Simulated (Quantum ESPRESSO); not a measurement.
# E(M) of TmPd

Wanted: E(M) for TmPd from a parallel start.

Main program and level: Quantum ESPRESSO 7.5; PBE; plane waves with SSSP 1.3 efficiency PBE potentials, no spin-orbit coupling.

This is a report of a sequence of runs, with most program output left out.

## (1) Set-up

Symmetry: Pm-3m, No. 221, cubic system. Conventional cell: a = 3.437 Å, b = 3.437 Å, c = 3.437 Å, α = 90.00°, β = 90.00°, γ = 90.00°. Nearest to Tm lie 8 Pd at 2.98 Å. Pd has 8 Tm at 2.98 Å nearest. Farther neighbours are not listed.

The cell comes from the Crystallography Open Database.

## (2) The free run

Contents of pw.in:

```
&CONTROL
  calculation = 'scf'
  prefix = 'pwscf'
  outdir = './tmp'
  pseudo_dir = './pseudo'
  disk_io = 'nowf'
/
&SYSTEM
  ibrav = 0
  celldm(1) = 8
  nat = 2
  ntyp = 2
  ecutwfc = 60
  ecutrho = 400
  nbnd = 29
  occupations = 'smearing'
  smearing = 'fd'
  degauss = 0.00999582
  nspin = 2
  starting_magnetization(1) = 0.087
  starting_magnetization(2) = 0
/
&ELECTRONS
  conv_thr = 4d-09
  electron_maxstep = 150
  mixing_beta = 0.3
/
ATOMIC_SPECIES
Tm    168.9342 Tm.paw.z_23.atompaw.wentzcovitch.v1.2.upf
Pd    106.4200 Pd_ONCV_PBE-1.0.oncvpsp.upf
CELL_PARAMETERS alat
   0.8118735862923    0.0000000000000    0.0000000000000
   0.0000000000000    0.8118735862923    0.0000000000000
   0.0000000000000    0.0000000000000    0.8118735862923
ATOMIC_POSITIONS crystal
Tm      0.5000000000    0.5000000000    0.5000000000
Pd      0.0000000000    0.0000000000    0.0000000000
K_POINTS automatic
8 8 8 0 0 0
```

Run with:

```bash
$ OMP_NUM_THREADS=1 mpirun -n 2 pw.x -nk 2 -in pw.in > pw.out
```

It took 37 s on 2 MPI ranks of AMD EPYC 9R45, shared host; peak memory 0.55 GiB; 73 s of CPU time.

Spin moment in the atom's sphere by atom:

```csv
atom,spin moment in the atom's sphere (μB)
Tm1,1.42
Pd2,0.00
```

This step gave:

```
smearing term TS       : 0.4811 eV
magnetization          : 1.41 μB
absolute magnetization : 1.446 μB
final state            : ferromagnetic
```

## (3) Moment fixed at 0 μB

The two spin channels are filled to separate Fermi energies, so that the total moment meets the target. Half of the up one less the down one is the slope dE/dM.

pw.in: that of step 2 with these lines changed.

```diff
@@ -19,4 +19,5 @@
   nspin = 2
-  starting_magnetization(1) = 0.087
+  starting_magnetization(1) = 0.0043
   starting_magnetization(2) = 0
+  tot_magnetization = 0
 /
```

Elapsed: 41 s, on 2 MPI ranks; peak memory 0.55 GiB; 82 s of CPU time.

This step gave:

```yaml
magnetization: 0 μB
absolute_magnetization: 0 μB
half_the_difference_of_the_two_fermi_energies: 0 meV
largest_moment: 0 μB
```

## (4) Moment fixed at 0.251 μB

pw.in: that of step 3 with these lines changed.

```diff
@@ -19,5 +19,5 @@
   nspin = 2
-  starting_magnetization(1) = 0.0043
+  starting_magnetization(1) = 0.0109
   starting_magnetization(2) = 0
-  tot_magnetization = 0
+  tot_magnetization = 0.251
 /
```

It took 41 s on 2 MPI ranks; peak memory 0.55 GiB; 82 s of CPU time.

Spin moment in the atom's sphere by atom:

```csv
atom,spin moment in the atom's sphere (μB)
Tm1,0.299
Pd2,-0.018
```

Numbers from this step:

* magnetization: 0.251 μB
* absolute magnetization: 0.358 μB
* half the difference of the two Fermi energies: -82 meV

## (5) Moment fixed at 0.502 μB

pw.in: that of step 4 with these lines changed.

```diff
@@ -19,5 +19,5 @@
   nspin = 2
-  starting_magnetization(1) = 0.0109
+  starting_magnetization(1) = 0.0218
   starting_magnetization(2) = 0
-  tot_magnetization = 0.251
+  tot_magnetization = 0.502
 /
```

It took 43 s on 2 MPI ranks; peak memory 0.55 GiB; 86 s of CPU time.

Read from the output:

```
magnetization                                 : 0.502 μB
absolute magnetization                        : 0.714 μB
half the difference of the two Fermi energies : -159.5 meV
largest moment                                : 0.5979 μB
```

## (6) All moments

The runs not shown differ in the target, the start and the number of states alone. The point at 1.41 μB is the free run, entered with slope zero.

The energy over the lowest by total spin moment:

```csv
total spin moment (μB a cell),energy over the lowest (meV a cell)
0.000,218
0.251,208
0.502,177
0.754,129
1.005,68.3
1.256,13.8
1.410,0
1.507,5.94
1.759,62.8
2.010,160
```

dE/dM against total spin moment:

```csv
total spin moment (μB a cell),dE/dM (meV/μB)
0.000,-0.0221
0.251,-82.0
0.502,-159
0.754,-223
1.005,-246
1.256,-161
1.410,0
1.507,117
1.759,316
2.010,452
```

Table of largest site moment by total spin moment:

```csv
total spin moment (μB a cell),largest site moment (μB)
0.000,1.8e-5
0.251,0.299
0.502,0.598
0.754,0.892
1.005,1.16
1.256,1.35
1.410,1.42
1.507,1.46
1.759,1.55
2.010,1.63
```

## (7) Results

* moment of the free run: 1.41 μB a cell
* energy at zero total moment: 218 meV a cell over the lowest
* ΔE/ΔM² from the lowest point to 1.76 and to 1.26 μB: 514 and 583 meV/μB²

In words: At zero total moment the site moments vanish, so the 218 meV a cell is the energy of forming them. The points show one minimum alone. The cell holds one seeded atom, so opposed orders, which may lie lower, cannot form in it. Open 4f shells have many stationary orbital fillings, so the state need not be the lowest, and spin-only moments miss the orbital part. Without a U the 4f states are treated as itinerant, which they seldom are. Energies are free energies at an electronic temperature of 1580 K, which lowers moments and differences where the moments are itinerant.

[Logs and program files are shortened in this print: banners, set-up blocks, solver, clock and traceback lines can be left out without a mark of their own.]

[Logs are printed without paths, hosts, clocks, repeated set-up lines and the standing remarks that a program may print on its own settings, such as how far it seeks lower states.]

[Hosts, paths, dates, database ids (printed as entryN), source tags and the programs' standing remarks are cut or masked in the printed files.]

[Where a cell is said to come from a database of computed structures, the database is the Materials Project.]
